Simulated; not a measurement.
## NiH2O2: which magnetic order is lowest

A self-consistent run ends on one state, which hangs on the start. Several orders of NiH2O2 are therefore started and their energies compared.

Program: an electronic-structure code. Level of theory: PBEsol with U = 6 eV on Ni d; plane-wave spin-polarised DFT, collinear, default PAW files, self-consistent single point. Results are calculated unless marked as measured.

## 1. The starting structure

It takes space group P1 (No. 1, triclinic). The conventional cell has a = 3.144 Å, b = 3.147 Å, c = 6.720 Å, α = 86.23°, β = 86.03°, γ = 60.04°. Nearest to Ni lie 6 O at 2.08 to 2.09 Å. Nearest to H lie 1 O at 0.97 Å. O has 1 H at 0.97 Å and 3 Ni at 2.08 to 2.09 Å nearest. O has 1 H at 0.97 Å and 3 Ni at 2.08 to 2.09 Å nearest. Farther neighbours and most contacts between anions are not listed.

As a file:

```cif
data_structure
_symmetry_space_group_name_H-M 'P1'
_symmetry_Int_Tables_number 1
_cell_length_a 3.1441
_cell_length_b 3.1470
_cell_length_c 6.7205
_cell_angle_alpha 86.228
_cell_angle_beta 86.027
_cell_angle_gamma 60.039
_cell_volume 57.43
loop_
_atom_site_label
_atom_site_type_symbol
_atom_site_symmetry_multiplicity
_atom_site_Wyckoff_symbol
_atom_site_fract_x
_atom_site_fract_y
_atom_site_fract_z
_atom_site_occupancy
Ni1 Ni 1 a 0.11209 0.88817 0.00000 1
H1 H 1 a 0.75740 0.52450 0.29697 1
H2 H 1 a 0.47171 0.24600 0.70300 1
O1 O 1 a 0.76265 0.54230 0.15260 1
O2 O 1 a 0.45968 0.23551 0.84743 1
```

## 2. Run 1 (ferro +)

A self-consistent run from these starting moments shows which magnetic state they lead to.

All moments start parallel, the simplest order.

Input file input.yaml:

```yaml
crystal:
  lattice:
    - [3.1440884611, 0.0, 0.0]
    - [1.5716577583, 2.726441558, 0.0]
    - [0.465655126, 0.2418365762, 6.6999832008]
  atoms:
    - { symbol: Ni, position: [0.112086, 0.8881685, 0.999998], spin: 2.0 }
    - { symbol: H, position: [0.757397, 0.524499, 0.2969675] }
    - { symbol: H, position: [0.471712, 0.246002, 0.702998] }
    - { symbol: O, position: [0.762651, 0.5423005, 0.152602] }
    - { symbol: O, position: [0.459677, 0.235508, 0.847434] }
magnetization:
  spin_polarized: true
kpoints:
  mp_grid: { grid: [8, 8, 4] }
hamiltonian:
  xc: pbesol
  hubbard:
    sites: [{ species: Ni, l: d, u_eff: 6.0 }]
    projectors: ortho-atomic
scf:
  occupations: { method: fermi_dirac, width: 0.02 }
checkpoint:
  write: ground.run
  compress: false
  write_wavefunctions: false
  write_every: 100000
```

Command:

```
$ dft run input.yaml --threads 4 --pin off --max-ram 8192MiB --backend cpu --events-out ev --progress --plain --runs-dir out
```

Numbers of over 12 decimals in the logs are rounded to 6 here.

Log:

```text
Engine: dft, x86_64-unknown-linux-gnu
Pseudopotentials: kind: paw
Pseudopotential: Ni, paw, valence charge 18, recommended cutoff 420 eV (normal), Ni.paw
Pseudopotential: H, paw, valence charge 1, recommended cutoff 420 eV (normal), H.paw
Pseudopotential: O, paw, valence charge 6, recommended cutoff 420 eV (normal), O.paw
Functional definition: PBEsol
  exchange = pbesol_x
  correlation = pbesol_c
Crystal: 5 atoms, lattice volume = 57.433 Å³
Basis set: ecut = 420 eV, 1113 PW (Γ)
Bands: 22, of which v1, the nominal top of the filled ones, is band 16 counted from 1 (15 counted from 0)
Symmetry: 1 space group operations
Space group: P1 (ITA 1), of the structure as read, at distance tolerance 3.9e-5 Å
Magnetic group: BNS 1.1 (UNI 1), of the structure as read, at distance tolerance 3.9e-5 Å
k-points: 132 of 256 (time reversal used)
Non-local potential: Ni, projectors of the file, l = 0: 3, l = 1: 2, l = 2: 3, l = 3: 1
Non-local potential: H, projectors of the file, l = 0: 2, l = 1: 1
Non-local potential: O, projectors of the file, l = 0: 2, l = 1: 2, l = 2: 1
PAW form: soft (Blöchl's): semilocal exchange-correlation on the pseudo side does not see the compensation charge
PAW frozen core: Ni, regenerated for the run's functional, and the local potential with it (the file was generated under x = pbe(κ = 0.804, μ = 0.219515), c = pbe(β = 0.066725))
PAW frozen core: O, regenerated for the run's functional, and the local potential with it (the file was generated under x = pbe(κ = 0.804, μ = 0.219515), c = pbe(β = 0.066725))
PAW one-centre angular grid: Ni, 590 points (default); XC on 64 Gauss nodes
PAW one-centre angular grid: H, 110 points (default); XC on 64 Gauss nodes
PAW one-centre angular grid: O, 110 points (default); XC on 64 Gauss nodes
Initial density: superposition of atomic densities (chi_scale 0.1, normalization cell, long waves kept (reshape's long-wave potential 0.35 eV rms))
Starting moments: Σ|m| = 2 μB on 1 of 5 sites
Initial wavefunctions: pseudopotential atomic-orbital guess
Functional: x = pbesol(κ = 0.804, μ = 0.123457), c = pbesol(β = 0.046)
SCF iter   1: F=—  HF=-6964.510706 eV  |F-HF|=—  |Δ(HF+E_count)|=         —  Δρ=2.93e-1 (↑8.07e-2 ↓2.93e-1)  dr2=6.52e1  dr2_m=6.89e0  M=0.051 μB ∫|m|=0.184 μB  β_m=0.30  ethr=3.10e-3  ⟨swp⟩=6.0  Hψ=26426  notcnv=0
preconditioner: auto → none  [metal: Δε(μ)=0.016 eV  Ē_g=16.382 eV  σ=0.020 eV  W_gap=0.19  n_scr=16 (ndim 8)  ℏωp=24.0 eV  f_vac=0.250  D(μ)=1.89/eV (n_scr^D=12)  sad-step TF]
SCF iter   2: F=—  HF=-6955.566842 eV  |F-HF|=—  |Δ(HF+E_count)|=    8.94e0  Δρ=5.36e-2 (↑5.00e-2 ↓5.36e-2)  dr2=5.21e0  dr2_m=5.53e-1  M=2.000 μB ∫|m|=2.005 μB  β_m=1.00  ethr=3.10e-3  ⟨swp⟩=3.9  Hψ=16947  notcnv=0  defer=278
SCF iter   3: F=—  HF=-6954.318415 eV  |F-HF|=—  |Δ(HF+E_count)|=    1.25e0  Δρ=3.10e-2 (↑2.38e-2 ↓3.10e-2)  dr2=7.71e-1  dr2_m=3.86e-2  M=2.000 μB ∫|m|=2.035 μB  β_m=1.00  ethr=3.10e-3  ⟨swp⟩=3.0  Hψ=13085  notcnv=0  defer=301
SCF iter   4: F=—  HF=-6954.696178 eV  |F-HF|=—  |Δ(HF+E_count)|=   3.78e-1  Δρ=2.08e-2 (↑1.54e-2 ↓2.08e-2)  dr2=1.72e-1  dr2_m=2.75e-2  M=2.000 μB ∫|m|=2.039 μB  β_m=1.00  ethr=2.41e-3  ⟨swp⟩=3.0  Hψ=12036  notcnv=0  defer=430
SCF iter   5: F=—  HF=-6955.192870 eV  |F-HF|=—  |Δ(HF+E_count)|=   4.97e-1  Δρ=9.52e-3 (↑4.62e-3 ↓9.52e-3)  dr2=4.31e-2  dr2_m=9.95e-3  M=2.000 μB ∫|m|=2.036 μB  β_m=1.00  ethr=5.39e-4  ⟨swp⟩=2.5  Hψ=10641  notcnv=0  defer=467
SCF iter   6: F=—  HF=-6955.485134 eV  |F-HF|=—  |Δ(HF+E_count)|=   2.92e-1  Δρ=6.77e-3 (↑2.57e-3 ↓6.77e-3)  dr2=4.20e-2  dr2_m=3.88e-3  M=2.000 μB ∫|m|=2.032 μB  β_m=0.30  ethr=1.35e-4  ⟨swp⟩=2.5  Hψ=10706  notcnv=0  defer=463
Mixer restart at iter 6: flushing history
spin-set hold released at iteration 6 (site moments contracting): the magnetisation degrees of freedom join the quasi-Newton model from the next iteration; the mixer history was flushed
SCF iter   7: F=—  HF=-6955.647727 eV  |F-HF|=—  |Δ(HF+E_count)|=   1.63e-1  Δρ=4.82e-3 (↑2.23e-3 ↓4.82e-3)  dr2=1.04e-2  dr2_m=4.54e-3  M=2.000 μB ∫|m|=2.031 μB  β_m=0.65  ethr=1.31e-4  ⟨swp⟩=2.3  Hψ=9224  notcnv=0  defer=463
SCF iter   8: F=—  HF=-6955.870244 eV  |F-HF|=—  |Δ(HF+E_count)|=   2.23e-1  Δρ=1.02e-2 (↑4.30e-3 ↓1.02e-2)  dr2=8.45e-2  dr2_m=6.74e-3  M=2.000 μB ∫|m|=2.029 μB  β_m=0.50  ethr=3.24e-5  ⟨swp⟩=2.8  Hψ=12507  notcnv=0  defer=460
SCF iter   9: F=—  HF=-6955.849258 eV  |F-HF|=—  |Δ(HF+E_count)|=   2.10e-2  Δρ=2.35e-3 (↑2.35e-3 ↓1.45e-3)  dr2=6.95e-4  dr2_m=1.72e-3  M=2.000 μB ∫|m|=2.026 μB  β_m=0.65  ethr=3.24e-5  ⟨swp⟩=3.3  Hψ=12656  notcnv=0  defer=458
SCF iter  10: F=—  HF=-6955.850731 eV  |F-HF|=—  |Δ(HF+E_count)|=   1.47e-3  Δρ=1.80e-3 (↑7.19e-4 ↓1.80e-3)  dr2=2.60e-3  dr2_m=3.03e-4  M=2.000 μB ∫|m|=2.025 μB  β_m=0.65  ethr=2.17e-6  ⟨swp⟩=2.1  Hψ=12665  notcnv=0  defer=453
SCF iter  11: F=—  HF=-6955.850139 eV  |F-HF|=—  |Δ(HF+E_count)|=   5.92e-4  Δρ=1.39e-4 (↑1.39e-4 ↓1.37e-4)  dr2=3.89e-6  dr2_m=9.00e-6  M=2.000 μB ∫|m|=2.024 μB  β_m=0.80  ethr=2.17e-6  ⟨swp⟩=2.1  Hψ=9680  notcnv=0  defer=453
SCF iter  12: F=—  HF=-6955.850143 eV  |F-HF|=—  |Δ(HF+E_count)|=   4.01e-6  Δρ=6.50e-5 (↑3.78e-5 ↓6.50e-5)  dr2=7.65e-7  dr2_m=1.26e-6  M=2.000 μB ∫|m|=2.024 μB  β_m=0.90  ethr=1.22e-8  ⟨swp⟩=2.8  Hψ=10765  notcnv=0  defer=453
SCF iter  13: F=—  HF=-6955.850144 eV  |F-HF|=—  |Δ(HF+E_count)|=   1.58e-6  Δρ=3.56e-5 (↑3.56e-5 ↓3.46e-5)  dr2=2.38e-6  dr2_m=1.05e-7  M=2.000 μB ∫|m|=2.024 μB  β_m=0.74  ethr=2.39e-9  ⟨swp⟩=3.0  Hψ=10983  notcnv=0  defer=453
SCF iter  14: F=—  HF=-6955.850144 eV  |F-HF|=—  |Δ(HF+E_count)|=   5.17e-7  Δρ=2.03e-5 (↑1.55e-5 ↓2.03e-5)  dr2=5.18e-7  dr2_m=2.13e-8  M=2.000 μB ∫|m|=2.024 μB  β_m=0.64  ethr=2.39e-9  ⟨swp⟩=2.6  Hψ=10300  notcnv=0  defer=453
SCF iter  15: F=-6955.850144 eV  HF=-6955.850144 eV  |F-HF|=2.25e-8  |Δ(HF+E_count)|=   8.79e-8  Δρ=9.26e-6 (↑2.50e-6 ↓9.26e-6)  dr2=1.44e-8  dr2_m=1.29e-8  M=2.000 μB ∫|m|=2.024 μB  ethr=3.13e-10  ⟨swp⟩=1.3  Hψ=15076  notcnv=0
SCF 1 converged in 15 iterations: F = -6955.850144 eV  dr2 = 1.44e-8
  greatest PAW one-centre occupation: 1.002 electrons in one spin orbital (limit 2), on the Ni atom at site 0 (counted from 0), in its partial waves of l = 1
SCF converged after 15 iterations
Magnetization: 2.0000 μB (17.0000 up, 15.0000 down)
Absolute magnetization: 2.0219 μB (∫|ρ↑−ρ↓|, with the PAW one-centre terms)
Spin contamination: 0.0019 ħ² per cell (⟨S²⟩ above its minimum at these occupations)
Per-site moments (μB) at R_I (Å): [(1.716284, 0.858442), (0.00100323, 0.399139), (0.000999637, 0.399228), (0.045332, 0.399139), (0.045362, 0.399228)]
Free energy (F): -6955.850144 eV
Harris-Foulkes:  -6955.850144 eV  (|F-HF|=2.25e-8)
Internal energy: -6955.850144 eV  (E = F + TS)
E sigma→0 (E₀):  -6955.850144 eV
Fermi energy:    3.875524 eV
--- Per-component energies (eV) ---
  E_band       = -635.772120
  E_kinetic    = 649.945060
  E_local      = -8537.761180  (includes V_loc(G=0)·N_el)
  E_nonlocal   = 742.480763
  E_hartree    = 3721.006040
  E_xc         = -243.028269
  E_vxc        = -312.843020  (∫ρ·V_xc dr)
  E_hubbard    = 0.804545  (on-site DFT+U / exact-exchange correction)
  E_vhub       = -23.194999  (the Hubbard potential's part of the band-sum identity)
  E_paw        = -1902.050959  (= ΣΔE_a)
  E_vpaw       = -596.416678  (= ΣTr[D̂ρ^β])
  E_aug_tail   = 0.003140  (compensation charges beyond the density's cutoff)
  E_ewald      = -1387.517148
  E_core_change = 0.267865  (= ΣΔE_core)
  E_smearing   = -0.000000  (= −TS)
  E_closure    = 0.000000  (closes the sum)
  Σ components = -6955.850144   (vs F -6955.850144, Δ=0.00e0)
Occupation matrices written to <dir>
```

Elapsed: 11 s, on 4 threads of Intel Xeon 6975P-C (Granite Rapids), shared host; peak memory 0.69 GiB; 38 s of CPU time.

Site moment by atom:

```tsv
atom	site moment (μB)
Ni1	1.72
H2	0.00
H3	0.00
O4	0.05
O5	0.05
```

The run ends ferromagnetic, with moments up to 1.72 μB.

## 3. Order 2, typed as antiferro q=(0,1/2,0) +−

Wavevectors q are in fractions of the reciprocal vectors of the first cell as typed.

Opposed moments come next; the k mesh has the same density, so that energies compare.

To compare like with like, the orbital state of the lowest run so far is carried over.

This order needs a doubled cell of 10 atoms.

Input file input.yaml:

```yaml
crystal:
  lattice:
    - [3.1440884611, 0.0, 0.0]
    - [3.1433155166, 5.452883116, 0.0]
    - [0.465655126, 0.2418365762, 6.6999832008]
  atoms:
    - { symbol: Ni, position: [0.112086, 0.44408425, 0.999998], spin: 2.0 }
    - { symbol: Ni, position: [0.112086, 0.94408425, 0.999998], spin: -2.0 }
    - { symbol: H, position: [0.757397, 0.2622495, 0.2969675] }
    - { symbol: H, position: [0.757397, 0.7622495, 0.2969675] }
    - { symbol: H, position: [0.471712, 0.123001, 0.702998] }
    - { symbol: H, position: [0.471712, 0.623001, 0.702998] }
    - { symbol: O, position: [0.762651, 0.27115025, 0.152602] }
    - { symbol: O, position: [0.762651, 0.77115025, 0.152602] }
    - { symbol: O, position: [0.459677, 0.117754, 0.847434] }
    - { symbol: O, position: [0.459677, 0.617754, 0.847434] }
magnetization:
  spin_polarized: true
kpoints:
  mp_grid: { grid: [8, 4, 4] }
hamiltonian:
  xc: pbesol
  hubbard:
    occupation_matrices:
      a0_more:
        matrix:
          - [0.9978, 0.0, 0.0, 0.0, 0.0]
          - [0.0, 0.9978, 0.0, 0.0, -0.0004]
          - [0.0, 0.0, 0.9978, -0.0004, 0.0]
          - [0.0, 0.0, -0.0004, 0.9972, 0.0]
          - [0.0, -0.0004, 0.0, 0.0, 0.9972]
      a0_less:
        matrix:
          - [0.996, 0.001, -0.0007, -0.0005, 0.0007]
          - [0.001, 0.4532, 0.0003, 0.0007, -0.4095]
          - [-0.0007, 0.0003, 0.4533, -0.4098, 0.0005]
          - [-0.0005, 0.0007, -0.4098, 0.6879, 0.0007]
          - [0.0007, -0.4095, 0.0005, 0.0007, 0.6883]
    sites:
      - { site: 0, l: d, u_eff: 6.0, starting_ns: [{ spin: up, occupation_matrix: a0_more }, { spin: down, occupation_matrix: a0_less }] }
      - { site: 1, l: d, u_eff: 6.0, starting_ns: [{ spin: up, occupation_matrix: a0_less }, { spin: down, occupation_matrix: a0_more }] }
    projectors: ortho-atomic
scf:
  occupations: { method: fermi_dirac, width: 0.02 }
  lower_state_search: "off"
checkpoint:
  write: ground.run
  compress: false
  write_wavefunctions: false
  write_every: 100000
```

Log:

```text
[...]
Crystal: 10 atoms, lattice volume = 114.867 Å³
Basis set: ecut = 420 eV, 2245 PW (Γ)
Bands: 44, of which v1, the nominal top of the filled ones, is band 32 counted from 1 (31 counted from 0)
[... 1 set-up line as in the run before ...]
[...]
k-points: 68 of 128 (time reversal used)
[...]
Starting moments: Σ|m| = 4 μB on 2 of 10 sites
Starting magnetic order: antiferromagnet; a translation exchanges its spin sublattices: spin-degenerate at every k-point
[...]
the translation (0, 0.5, 0) carries every atom to within crystal.symmetry.tolerance of an atom of its element with the starting moment reversed, but both spin channels are solved: the dense FFT box has an odd point count along it
SCF iter   1: F=—  HF=-13925.953055 eV  |F-HF|=—  |Δ(HF+E_count)|=         —  Δρ=1.90e-1 (↑1.90e-1 ↓1.90e-1)  dr2=1.08e2  dr2_m=9.52e0  M=-0.000 μB ∫|m|=1.173 μB  β_m=0.30  ethr=3.10e-3  ⟨swp⟩=5.9  Hψ=23630  notcnv=0  defer=73
[...]
SCF iter   2: F=—  HF=-13914.603594 eV  |F-HF|=—  |Δ(HF+E_count)|=    1.13e1  Δρ=6.08e-2 (↑6.08e-2 ↓6.08e-2)  dr2=1.01e1  dr2_m=1.49e0  M=0.000 μB ∫|m|=3.771 μB  β_m=1.00  ethr=3.10e-3  ⟨swp⟩=4.0  Hψ=16006  notcnv=0  defer=686
[...]
spin=Collinear: Resta preconditioning applied to the charge; magnetization (m = ρ↑ − ρ↓) channel mixes plain (no charge-response kernel on spin).
SCF iter   3: F=—  HF=-13912.043611 eV  |F-HF|=—  |Δ(HF+E_count)|=    2.56e0  Δρ=2.70e-2 (↑2.70e-2 ↓2.70e-2)  dr2=4.49e0  dr2_m=3.25e-3  M=0.000 μB ∫|m|=3.773 μB  β_m=0.30  ethr=3.10e-3  ⟨swp⟩=2.9  Hψ=12534  notcnv=0  defer=924
[...]
SCF iter  17: F=-13911.700546 eV  HF=-13911.700546 eV  |F-HF|=1.78e-10  |Δ(HF+E_count)|=   1.15e-7  Δρ=2.38e-6 (↑2.31e-6 ↓2.38e-6)  dr2=8.25e-9  dr2_m=1.33e-9  M=0.000 μB ∫|m|=3.874 μB  ethr=3.34e-11  ⟨swp⟩=1.6  Hψ=16458  notcnv=0
SCF 1 converged in 17 iterations: F = -13911.700546 eV  dr2 = 8.25e-9
[...]
SCF converged after 17 iterations
an eigenvalue changed by more than its tolerance at an iteration that met the thresholds in force, so the SCF went on 1 time: the last check found none over its tolerance
Magnetization: 0.0000 μB (32.0000 up, 32.0000 down)
Absolute magnetization: 3.8767 μB (∫|ρ↑−ρ↓|, with the PAW one-centre terms)
[...]
Per-site moments (μB) at R_I (Å): [(1.715042, 0.858442), (-1.715047, 0.858442), (0.000342459, 0.399139), (-0.000342395, 0.399139), (-0.000206229, 0.399228), (0.00020631, 0.399228), (0.014830, 0.399139), (-0.014830, 0.399139), (-0.015094, 0.399228), (0.015094, 0.399228)]
Free energy (F): -13911.700546 eV
[...]
Internal energy: -13911.700546 eV  (E = F + TS)
E sigma→0 (E₀):  -13911.700546 eV
Fermi energy:    3.906271 eV
[...]
--- Specified on-site occupations, and those of the state reported ---
  electrons in the specified blocks: 16.5330 specified, 16.5361 found
  site 0 (l=d) ↓: largest change of an orbital's occupation 0.0020; electrons 3.2787 specified, 3.2792 found; spectral distance 0.0003
  site 1 (l=d) ↑: largest change of an orbital's occupation 0.0020; electrons 3.2787 specified, 3.2792 found; spectral distance 0.0003
[...]
Occupation matrices written to <dir>
```

The job ended after 25 s (4 threads; peak memory 0.89 GiB; 96 s of CPU time).

Site moment by atom:

```tsv
atom	site moment (μB)
Ni1	1.72
Ni2	-1.72
H3	0.00
H4	0.00
H5	0.00
H6	0.00
O7	0.01
O8	-0.01
O9	-0.02
O10	0.02
```

The run ends antiferromagnetic, with moments up to 1.72 μB.

## 4. Run 3 (ferro +)

The density is converged from the given moments; the state reached depends on that start.

The same order again, its shells started from the orbital state of the lowest run.

Input file input.yaml:

```yaml
crystal:
  lattice:
    - [3.1440884611, 0.0, 0.0]
    - [1.5716577583, 2.726441558, 0.0]
    - [0.465655126, 0.2418365762, 6.6999832008]
  atoms:
    - { symbol: Ni, position: [0.112086, 0.8881685, 0.999998], spin: 2.0 }
    - { symbol: H, position: [0.757397, 0.524499, 0.2969675] }
    - { symbol: H, position: [0.471712, 0.246002, 0.702998] }
    - { symbol: O, position: [0.762651, 0.5423005, 0.152602] }
    - { symbol: O, position: [0.459677, 0.235508, 0.847434] }
magnetization:
  spin_polarized: true
kpoints:
  mp_grid: { grid: [8, 8, 4] }
hamiltonian:
  xc: pbesol
  hubbard:
    occupation_matrices:
      a0_more:
        matrix:
          - [0.9978, 0.0, 0.0, 0.0, 0.0]
          - [0.0, 0.9977, 0.0, 0.0, -0.0005]
          - [0.0, 0.0, 0.9977, -0.0005, 0.0]
          - [0.0, 0.0, -0.0005, 0.9971, 0.0]
          - [0.0, -0.0005, 0.0, 0.0, 0.9971]
      a0_less:
        matrix:
          - [0.996, 0.001, -0.0013, -0.0009, 0.0007]
          - [0.001, 0.4521, 0.0003, 0.0007, -0.4096]
          - [-0.0013, 0.0003, 0.4551, -0.4098, 0.0005]
          - [-0.0009, 0.0007, -0.4098, 0.6869, 0.0007]
          - [0.0007, -0.4096, 0.0005, 0.0007, 0.6891]
    sites:
      - { site: 0, l: d, u_eff: 6.0, starting_ns: [{ spin: up, occupation_matrix: a0_more }, { spin: down, occupation_matrix: a0_less }] }
    projectors: ortho-atomic
scf:
  occupations: { method: fermi_dirac, width: 0.02 }
  lower_state_search: "off"
checkpoint:
  write: ground.run
  compress: false
  write_wavefunctions: false
  write_every: 100000
```

Log:

```text
[...]
Crystal: 5 atoms, lattice volume = 57.433 Å³
Basis set: ecut = 420 eV, 1113 PW (Γ)
Bands: 22, of which v1, the nominal top of the filled ones, is band 16 counted from 1 (15 counted from 0)
[... 1 set-up line as in the run before ...]
[...]
k-points: 132 of 256 (time reversal used)
[...]
Starting moments: Σ|m| = 2 μB on 1 of 5 sites
[...]
Free energy (F): -6955.850144 eV
[...]
Internal energy: -6955.850144 eV  (E = F + TS)
E sigma→0 (E₀):  -6955.850144 eV
Fermi energy:    3.875571 eV
[...]
--- Specified on-site occupations, and those of the state reported ---
  electrons in the specified blocks: 8.2666 specified, 8.2680 found
[...]
Occupation matrices written to <dir>
[key lines of the parts left out:]
SCF converged after 16 iterations
Magnetization: 2.0000 μB (17.0000 up, 15.0000 down)
```

Run time: 12 s. Hardware: 4 threads; peak memory 0.69 GiB; 46 s of CPU time.

Site moment by atom:

```tsv
atom	site moment (μB)
Ni1	1.72
H2	0.00
H3	0.00
O4	0.05
O5	0.05
```

The run ends ferromagnetic, with moments up to 1.72 μB.

It ends on the same state as the earlier run of this order.

## 5. Energies of the orders

Lowest of the starts tried; no proof of the ground state. Ranking, by row:

```tsv
typed order	final state	order kept	energy over the lowest (meV an atom)	energy (meV a magnetic atom)	largest moment (μB)	net moment (μB a cell)	atoms
antiferro q=(0,1/2,0) +-	antiferromagnetic	yes	0	0	1.715	0	10
ferro +	ferromagnetic	yes	0.026	0.129	1.716	2	5
```

## 6. Outcome

| Quantity | Value |
| --- | --- |
| lowest state found | antiferromagnetic (typed antiferro q=(0,1/2,0) +−) |
| largest site moment in that state | 1.72 μB |
| net moment a cell in that state | 0 μB |
| next state | ferromagnetic, 0.129 meV a magnetic atom higher |

What this shows: Of the runs that finished, the antiferromagnetic state from the start «antiferro q=(0,1/2,0) +−» lies lowest, with moments up to 1.72 μB, 0.13 meV a magnetic atom below the next, a ferromagnetic state. The two lowest states lie so close that the mesh, the functional or spin–orbit coupling could swap them. The moments on Ni change by no more than 1 % between the orders, so they keep their size.

**Limits.** Only 2 distinct end states were reached, which is no proof of the ground state: further patterns and wavevectors are not in the ranking. The cell is a computed entry of a database, at its computed volume; whether it is the phase that this substance takes at low temperature was not checked, so the results belong to this structure alone. The program's own search for lower states was off in the run that this rests on.

[Logs and program files are shortened in this print: banners, set-up blocks, solver, clock and traceback lines can be left out without a mark of their own.]

[Logs are printed without paths, hosts, clocks, repeated set-up lines and the standing remarks that a program may print on its own settings, such as how far it seeks lower states.]

[Hosts, paths, dates, database ids (printed as entryN), source tags and the programs' standing remarks are cut or masked in the printed files.]

[Where a cell is said to come from a database of computed structures, the database is the Materials Project.]
